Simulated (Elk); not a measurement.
## Optical spectrum of PbI2, level by level

Aim: to see which settings the spectrum of PbI2 depends on, and what each costs.

Program: Elk 11.2.3 (patched build). Level of theory: DFT, LDA, all-electron APW+lo, Dirac cores, scalar-relativistic bands, independent-particle optical response without local fields. Results are calculated unless marked as measured.

Most raw output is cut from this account.

### Step 1. The starting structure

It takes space group P-3m1 (No. 164, trigonal). The conventional cell has a = 4.555 Å, b = 4.555 Å, c = 6.977 Å, α = 90.00°, β = 90.00°, γ = 120.00°. Pb has 6 I at 3.21 Å nearest. I has 3 Pb at 3.21 Å nearest. Farther neighbours and most contacts between anions are not listed.

### Step 2. Ground state

First the ground state: is it a metal or has it a gap?

This step: DFT, LDA, all-electron APW+lo, Dirac cores, scalar-relativistic bands, ground state (Elk 11.2.3 (patched build)).

Contents of elk.in:

```
tasks
  0
  120

xctype
  3

nempty
  9

lorbcnd
  .true.

rgkmax
  7.0

swidth
  0.0018375

maxscl
  100

epsengy
  1e-05

sppath
  './'

avec
  8.607702497629 0.000000000000 0.000000000000
  -4.303851248814 7.454489031165 0.000000000000
  0.000000000000 0.000000000000 13.184619171514

atoms
  2
  'Pb.in'
  1
  0.000000000000 0.000000000000 0.000000000000   0.000 0.000 0.000
  'I.in'
  2
  0.666666666667 0.333333333333 0.735000000000   0.000 0.000 0.000
  0.333333333333 0.666666666667 0.265000000000   0.000 0.000 0.000

ngridk
  9 9 4
```

On the command line:

```console
> OMP_NUM_THREADS=4 elk
```

Run time: 15 s. Hardware: 4 threads of Arm Neoverse V2, shared host; peak memory 0.16 GiB; 53 s of CPU time.

Read-outs, printed or worked out from the files:

- total energy: -35144 Ha
- Fermi energy: 2.824 eV
- DOS at the Fermi level: 2.18e-9 states/eV/cell
- gap on the k-mesh: 2.033 eV
- direct gap on the mesh: 2.033 eV

There is a gap, 2.03 eV on this mesh (points off the mesh can give less), so no carriers' term is needed.

### Step 3. Independent particles

With the density converged, the vertical transitions are summed over the zone.

This step: DFT, LDA, all-electron APW+lo, Dirac cores, scalar-relativistic bands, independent-particle optical response without local fields (Elk 11.2.3 (patched build)).

elk.in: that of step 2 with these lines changed.

```diff
@@ -1,4 +1,7 @@
 tasks
-  0
-  120
+  121
+
+optcomp
+  1 1
+  3 3
 
@@ -17,9 +20,7 @@
 swidth
-  0.0018375
+  0.0055124
 
-maxscl
-  100
-
-epsengy
-  1e-05
+wplot
+  400 100 0
+  0.0 0.58799
```

On the command line:

```console
> OMP_NUM_THREADS=4 elk
```

The job ended after 1.5 s (4 threads; peak memory 0.05 GiB; 6.4 s of CPU time).

This step gave:

| Property | Result |
| --- | --- |
| electronic dielectric constant ε∞, mean over x, y and z (by symmetry where fewer were run) | 7.497 |

Sum at mesh points, not converged in k; values under the direct gap are tails of Lorentzian lines. Im ε against photon energy; read off at these points:

```csv
photon energy (eV),E ∥ x,E ∥ z
0.00,0,0
0.50,0.0613,0.0528
1.00,0.138,0.119
1.50,0.260,0.226
2.00,0.521,0.546
2.50,1.67,1.77
3.00,7.23,4.41
3.50,15.5,11.0
4.00,17.6,15.6
4.08,17.9,17.4
4.24,14.9,19.3
4.50,9.31,13.2
5.00,5.60,7.42
5.50,3.06,3.20
6.00,2.11,1.74
6.50,2.28,1.19
7.00,2.56,1.72
7.50,5.18,3.93
8.00,3.31,4.43
8.50,2.89,3.83
9.00,2.64,3.31
9.50,2.18,3.12
10.00,2.26,2.49
10.50,2.14,2.27
11.00,2.00,1.82
11.50,1.73,1.54
12.00,1.25,1.12
12.50,0.853,0.809
13.00,0.647,0.616
13.50,0.629,0.625
14.00,0.561,0.489
14.50,0.545,0.568
15.00,0.592,0.542
15.50,0.684,0.506
```

### Step 4. RPA with local fields

Local fields let the induced charge screen the field inside the cell, which as a rule lowers ε, most along directions where the density is uneven.

This step: DFT, LDA, all-electron APW+lo, Dirac cores, scalar-relativistic bands, RPA, optical limit (Elk 11.2.3 (patched build)).

elk.in: that of step 3 with these lines changed.

```diff
@@ -1,3 +1,9 @@
 tasks
-  121
+  320
+
+fxctype
+  1
+
+gmaxrf
+  2.0
```

On the command line:

```console
> OMP_NUM_THREADS=4 elk
```

Wall time 6.8 min (4 threads); peak memory 0.37 GiB.

This step gave:

```
electronic dielectric constant ε∞, mean over x, y and z (by symmetry where fewer were run) : 6.022
```

The runs together, line E ∥ x. Im ε, E ∥ x against photon energy; read off at these points:

```csv
photon energy (eV),base run,RPA with local fields
0.00,0,-
0.50,0.0613,0.0504
1.00,0.138,0.113
1.50,0.260,0.213
2.00,0.521,0.423
2.50,1.67,1.35
3.00,7.23,5.62
3.50,15.5,12.3
4.00,17.6,14.1
4.08,17.9,15.0
4.12,17.6,15.1
4.50,9.31,9.10
5.00,5.60,6.19
5.50,3.06,3.27
6.00,2.11,1.96
6.50,2.28,1.65
7.00,2.56,1.51
7.50,5.18,2.97
8.00,3.31,2.42
8.50,2.89,2.09
9.00,2.64,1.94
9.50,2.18,1.66
10.00,2.26,1.60
10.50,2.14,1.39
11.00,2.00,1.42
11.50,1.73,1.36
12.00,1.25,1.63
12.50,0.853,1.27
13.00,0.647,0.787
13.50,0.629,0.677
14.00,0.561,0.528
14.50,0.545,0.492
15.00,0.592,0.439
15.50,0.684,0.408
```

ε∞ goes from 7.50 to 6.02, at 26 times the base run's time with the bands' step included (this step alone took 6.8 min, against 1.5 s).

### Step 5. Bootstrap kernel

The bootstrap kernel takes its long-range strength from the dielectric function itself, with no typed parameter.

This step: DFT, LDA, all-electron APW+lo, Dirac cores, scalar-relativistic bands, linear-response TDDFT with the bootstrap kernel, optical limit (Elk 11.2.3 (patched build)).

elk.in: that of step 4 with these lines changed.

```diff
@@ -4,3 +4,3 @@
 fxctype
-  1
+  210
```

On the command line:

```console
> OMP_NUM_THREADS=4 elk
```

It took 7 min on 4 threads; peak memory 0.36 GiB; 26 min of CPU time.

This step gave:

```
electronic dielectric constant ε∞, mean over x, y and z (by symmetry where fewer were run) : 6.559
```

The runs together, line E ∥ x. Table of Im ε, E ∥ x by photon energy; read off at these points:

```csv
photon energy (eV),RPA with local fields,bootstrap kernel
0.50,0.0504,0.0629
1.00,0.113,0.143
1.50,0.213,0.275
2.00,0.423,0.571
2.50,1.35,2.01
3.00,5.62,9.34
3.36,11.7,16.8
3.50,12.3,15.2
4.00,14.1,14.9
4.12,15.1,14.3
4.50,9.10,7.66
5.00,6.19,5.15
5.50,3.27,2.83
6.00,1.96,1.78
6.50,1.65,1.58
7.00,1.51,1.52
7.50,2.97,3.02
7.60,3.10,3.10
8.00,2.42,2.35
8.50,2.09,2.03
9.00,1.94,1.90
9.50,1.66,1.62
10.00,1.60,1.58
10.50,1.39,1.38
11.00,1.42,1.42
11.50,1.36,1.38
12.00,1.63,1.66
12.50,1.27,1.19
13.00,0.787,0.754
13.50,0.677,0.659
14.00,0.528,0.519
14.50,0.492,0.488
15.00,0.439,0.439
15.50,0.408,0.419
```

Against “RPA with local fields”: ε∞ goes from 6.02 to 6.56, at about the same cost with the bands' step included (this step alone took 7 min, against 6.8 min).

### Step 6. Ground state with PBE

The potential changes, so the ground state is converged anew from the last density.

This step: DFT, PBE, all-electron APW+lo, Dirac cores, scalar-relativistic bands, ground state (Elk 11.2.3 (patched build)).

elk.in: that of step 5 with these lines changed.

```diff
@@ -1,16 +1,7 @@
 tasks
-  320
-
-fxctype
-  210
-
-gmaxrf
-  2.0
-
-optcomp
-  1 1
-  3 3
+  1
+  120
 
 xctype
-  3
+  20
 
@@ -26,7 +17,9 @@
 swidth
-  0.0055124
+  0.0018375
 
-wplot
-  400 100 0
-  0.0 0.58799
+maxscl
+  100
+
+epsengy
+  1e-05
```

On the command line:

```console
> OMP_NUM_THREADS=4 elk
```

Wall time 18 s (4 threads); peak memory 0.17 GiB.

Numbers from this step:

* total energy: -35167 Ha
* Fermi energy: 3.142 eV
* DOS at the Fermi level: 2.01e-9 states/eV/cell
* gap on the k-mesh: 2.211 eV
* direct gap on the mesh: 2.211 eV

With PBE the gap on the mesh is 2.21 eV, against 2.03 eV in the first ground state.

### Step 7. Functional PBE

Another local or semilocal functional on the same cell shows how much of the result is the choice of functional.

This step: DFT, PBE, all-electron APW+lo, Dirac cores, scalar-relativistic bands, independent-particle optical response without local fields (Elk 11.2.3 (patched build)).

elk.in: that of step 6 with these lines changed.

```diff
@@ -1,4 +1,7 @@
 tasks
-  1
-  120
+  121
+
+optcomp
+  1 1
+  3 3
 
@@ -17,9 +20,7 @@
 swidth
-  0.0018375
+  0.0055124
 
-maxscl
-  100
-
-epsengy
-  1e-05
+wplot
+  400 100 0
+  0.0 0.58799
```

On the command line:

```console
> OMP_NUM_THREADS=4 elk
```

Wall time 1.7 s (4 threads); peak memory 0.06 GiB; 7.5 s of CPU time.

This step gave:

* electronic dielectric constant ε∞, mean over x, y and z (by symmetry where fewer were run): 7.077

The runs together, line E ∥ x. Table of Im ε, E ∥ x by photon energy; read off at these points:

```csv
photon energy (eV),base run,functional PBE
0.00,0,0
0.50,0.0613,0.0520
1.00,0.138,0.116
1.50,0.260,0.213
2.00,0.521,0.399
2.50,1.67,0.988
3.00,7.23,4.12
3.50,15.5,14.5
4.00,17.6,15.7
4.08,17.9,16.4
4.20,16.0,17.2
4.50,9.31,11.1
5.00,5.60,6.68
5.50,3.06,3.44
6.00,2.11,2.28
6.50,2.28,2.45
7.00,2.56,2.24
7.50,5.18,4.73
8.00,3.31,3.75
8.50,2.89,3.11
9.00,2.64,2.65
9.50,2.18,2.34
10.00,2.26,2.48
10.50,2.14,2.23
11.00,2.00,2.13
11.50,1.73,1.72
12.00,1.25,1.31
12.50,0.853,0.922
13.00,0.647,0.676
13.50,0.629,0.664
14.00,0.561,0.575
14.50,0.545,0.554
15.00,0.592,0.609
15.50,0.684,0.704
```

ε∞ goes from 7.50 to 7.08, at about the same cost with the bands' step included (this step alone took 1.7 s, against 1.5 s).

### Step 8. Ground state with TB-mBJ

This step: DFT, mBJ, all-electron APW+lo, Dirac cores, scalar-relativistic bands, ground state (Elk 11.2.3 (patched build)).

elk.in: that of step 7 with these lines changed.

```diff
@@ -1,10 +1,10 @@
 tasks
-  121
-
-optcomp
-  1 1
-  3 3
+  1
+  120
 
 xctype
-  20
+  100 208 12
+
+metagga
+  .true.
 
@@ -20,7 +20,9 @@
 swidth
-  0.0055124
+  0.0018375
 
-wplot
-  400 100 0
-  0.0 0.58799
+maxscl
+  100
+
+epsengy
+  1e-05
```

On the command line:

```console
> OMP_NUM_THREADS=4 elk
```

Elapsed: 2.2 min, on 4 threads; peak memory 0.42 GiB.

This step gave:

```
Fermi energy           : 3.425 eV
DOS at the Fermi level : 2.00e-9 states/eV/cell
gap on the k-mesh      : 2.951 eV
direct gap on the mesh : 2.951 eV
```

With TB-mBJ the gap on the mesh is 2.95 eV, against 2.03 eV in the first ground state.

### Step 9. Functional TB-mBJ

TB-mBJ opens gaps towards measured values at semilocal cost, and tends to narrow the bands.

This step: DFT, mBJ, all-electron APW+lo, Dirac cores, scalar-relativistic bands, independent-particle optical response without local fields (Elk 11.2.3 (patched build)).

elk.in: that of step 8 with these lines changed.

```diff
@@ -1,4 +1,7 @@
 tasks
-  1
-  120
+  121
+
+optcomp
+  1 1
+  3 3
 
@@ -20,9 +23,7 @@
 swidth
-  0.0018375
+  0.0055124
 
-maxscl
-  100
-
-epsengy
-  1e-05
+wplot
+  400 100 0
+  0.0 0.58799
```

On the command line:

```console
> OMP_NUM_THREADS=4 elk
```

It took 2 s on 4 threads; peak memory 0.1 GiB.

Numbers from this step:

* electronic dielectric constant ε∞, mean over x, y and z (by symmetry where fewer were run): 5.698

TB-mBJ gaps from this build of Elk lie 0.1 to 0.25 eV off published all-electron values in test cases.

The runs together, line E ∥ x. Im ε, E ∥ x against photon energy; read off at these points:

```csv
photon energy (eV),base run,functional TB-mBJ
0.00,0,0
0.50,0.0613,0.0281
1.00,0.138,0.0606
1.50,0.260,0.104
2.00,0.521,0.171
2.50,1.67,0.296
3.00,7.23,0.617
3.50,15.5,2.29
4.00,17.6,9.65
4.08,17.9,10.6
4.50,9.31,13.0
4.84,7.16,14.5
5.00,5.60,12.1
5.50,3.06,6.67
6.00,2.11,3.35
6.50,2.28,2.08
7.00,2.56,2.17
7.50,5.18,1.84
8.00,3.31,3.85
8.20,3.25,4.78
8.50,2.89,3.80
9.00,2.64,3.18
9.50,2.18,2.72
10.00,2.26,2.57
10.50,2.14,2.88
11.00,2.00,2.71
11.50,1.73,2.27
12.00,1.25,1.52
12.50,0.853,1.21
13.00,0.647,0.892
13.50,0.629,0.790
14.00,0.561,0.646
14.50,0.545,0.661
15.00,0.592,0.576
15.50,0.684,0.635
```

ε∞ goes from 7.50 to 5.70, at 8.3 times the base run's time with the bands' step included (this step alone took 2 s, against 1.5 s).

### Step 10. RPA with local fields, TB-mBJ

The induced potential is part of this response.

This step: DFT, mBJ, all-electron APW+lo, Dirac cores, scalar-relativistic bands, RPA, optical limit (Elk 11.2.3 (patched build)).

elk.in: that of step 9 with these lines changed.

```diff
@@ -1,3 +1,9 @@
 tasks
-  121
+  320
+
+fxctype
+  1
+
+gmaxrf
+  2.0
```

On the command line:

```console
> OMP_NUM_THREADS=4 elk
```

It took 8.8 min on 4 threads; peak memory 0.28 GiB.

The run was cut off at its time limit.

### Step 11. Bootstrap kernel, TB-mBJ

This step: DFT, mBJ, all-electron APW+lo, Dirac cores, scalar-relativistic bands, linear-response TDDFT with the bootstrap kernel, optical limit (Elk 11.2.3 (patched build)).

elk.in: that of step 10 with these lines changed.

```diff
@@ -4,3 +4,3 @@
 fxctype
-  1
+  210
```

On the command line:

```console
> OMP_NUM_THREADS=4 elk
```

Wall time 8.8 min (4 threads); peak memory 0.28 GiB.

The run was cut off at its time limit.

### Step 12. Ground state with TB-mBJ and spin-orbit coupling

This step: DFT, mBJ, all-electron APW+lo, Dirac cores, scalar-relativistic bands with second-variational spin-orbit coupling, ground state (Elk 11.2.3 (patched build)).

elk.in: that of step 11 with these lines changed.

```diff
@@ -1,13 +1,4 @@
 tasks
-  320
-
-fxctype
-  210
-
-gmaxrf
-  2.0
-
-optcomp
-  1 1
-  3 3
+  1
+  120
 
@@ -28,8 +19,16 @@
 
+spinorb
+  .true.
+
+cmagz
+  .true.
+
 swidth
-  0.0055124
+  0.0018375
 
-wplot
-  400 100 0
-  0.0 0.58799
+maxscl
+  100
+
+epsengy
+  1e-05
```

On the command line:

```console
> OMP_NUM_THREADS=4 elk
```

Elapsed: 6.9 min, on 4 threads; peak memory 1 GiB; 26 min of CPU time.

This step gave:

| Property | Result |
| --- | --- |
| Fermi energy | 3.523 eV |
| DOS at the Fermi level | 2.02e-9 states/eV/cell |
| gap on the k-mesh | 2.266 eV |
| direct gap on the mesh | 2.266 eV |
| total moment | 2.51e-22 μB |

With TB-mBJ and spin-orbit coupling the gap on the mesh is 2.27 eV, against 2.03 eV in the first ground state.

### Step 13. Spin-orbit coupling, TB-mBJ

Spin-orbit coupling splits p, d and f bands, most on heavy atoms, and doubles the states to solve for.

This step: DFT, mBJ, all-electron APW+lo, Dirac cores, scalar-relativistic bands with second-variational spin-orbit coupling, independent-particle optical response without local fields (Elk 11.2.3 (patched build)).

elk.in: that of step 12 with these lines changed.

```diff
@@ -1,4 +1,7 @@
 tasks
-  1
-  120
+  121
+
+optcomp
+  1 1
+  3 3
 
@@ -26,9 +29,7 @@
 swidth
-  0.0018375
+  0.0055124
 
-maxscl
-  100
-
-epsengy
-  1e-05
+wplot
+  400 100 0
+  0.0 0.58799
```

On the command line:

```console
> OMP_NUM_THREADS=4 elk
```

Wall time 5.6 s (4 threads); peak memory 0.1 GiB; 23 s of CPU time.

Numbers from this step:

```
electronic dielectric constant ε∞, mean over x, y and z (by symmetry where fewer were run) : 6.094
```

TB-mBJ gaps from this build of Elk lie 0.1 to 0.25 eV off published all-electron values in test cases.

The runs together, line E ∥ x. Im ε, E ∥ x against photon energy; read off at these points:

```csv
photon energy (eV),functional TB-mBJ,"spin-orbit coupling, TB-mBJ"
0.00,0,0
0.50,0.0281,0.0411
1.00,0.0606,0.0926
1.50,0.104,0.176
2.00,0.171,0.387
2.50,0.296,1.41
3.00,0.617,4.12
3.50,2.29,7.57
4.00,9.65,8.26
4.40,13.6,9.49
4.50,13.0,8.97
4.84,14.5,7.89
5.00,12.1,7.20
5.50,6.67,6.27
6.00,3.35,4.38
6.50,2.08,3.08
7.00,2.17,2.98
7.50,1.84,2.40
8.00,3.85,3.69
8.20,4.78,3.62
8.50,3.80,3.63
9.00,3.18,3.36
9.50,2.72,2.84
10.00,2.57,2.74
10.50,2.88,2.74
11.00,2.71,2.58
11.50,2.27,2.25
12.00,1.52,1.61
12.50,1.21,1.22
13.00,0.892,0.955
13.50,0.790,0.792
14.00,0.646,0.686
14.50,0.661,0.661
15.00,0.576,0.639
15.50,0.635,0.569
```

Against “functional TB-mBJ”: ε∞ goes from 5.70 to 6.09, at 3.1 times that run's time with the bands' step included (this step alone took 5.6 s, against 2 s).

### Step 14. Runs side by side

Missteps, static runs and runs along another axis are left out of this table.

Times include the step that made the bands; memory is that of the last step alone.

Times are for 4 threads of Arm Neoverse V2, shared host. The runs compared:

```csv
no.,run,"electronic dielectric constant ε∞, mean over x, y and z (by symmetry where fewer were run)",time,memory (GiB)
1,independent particles,7.497,16 s,0.05
2,RPA with local fields,6.022,7.1 min,0.37
3,bootstrap kernel,6.559,7.2 min,0.36
4,functional PBE,7.077,20 s,0.06
5,functional TB-mBJ,5.698,2.3 min,0.1
6,"spin-orbit coupling, TB-mBJ",6.094,7 min,0.1
```

### Step 15. Summary of results

```json
{
 "electronic dielectric constant ε∞, mean over x, y and z (by symmetry where fewer were run) (independent particles)": "7.50"
}
```

**Reading.** ε∞ moves most in “functional TB-mBJ” (-24 %), “RPA with local fields” (-20 %) and “bootstrap kernel, local fields included” (-13 %). On the mesh the gap is 2.03 eV and the least direct gap 2.03 eV. With PBE the gap on the mesh is 2.21 eV, against 2.03 eV in the first ground state. With TB-mBJ the gap on the mesh is 2.95 eV, against 2.03 eV in the first ground state. With TB-mBJ and spin-orbit coupling the gap on the mesh is 2.27 eV, against 2.03 eV in the first ground state. Across the runs of step 14 the electronic dielectric constant ε∞, mean over x, y and z (by symmetry where fewer were run) runs from 5.70 (functional TB-mBJ) to 7.50 (independent particles), while the wall time spans a factor of 26. In the base spectrum excitons and phonon-assisted transitions are missing, and so are local fields; LDA gaps are as a rule too small, which pulls the onset down and ε∞ up, while the missing spin-orbit coupling works the other way with such heavy atoms. Long-range and bootstrap kernels model the attraction of electron and hole only roughly. Spin-orbit coupling is left out of the base run although heavy atoms are present. In the base run the sum runs over mesh points 0.23 Å⁻¹ apart with no interpolation, so peaks are partly noise of the mesh and static values carry its error. Besides steps told in other documents, this task had 2 steps that ran out of time; those not told in a step above aren't shown.

[Machine, clock and banner lines and Python warnings are left out of the logs.]

[Logs are printed without paths, hosts, clocks, repeated set-up lines and the standing remarks that a program may print on its own settings, such as how far it seeks lower states.]

[Hosts, paths, dates, database ids (printed as entryN), source tags and the programs' standing remarks are cut or masked in the printed files.]
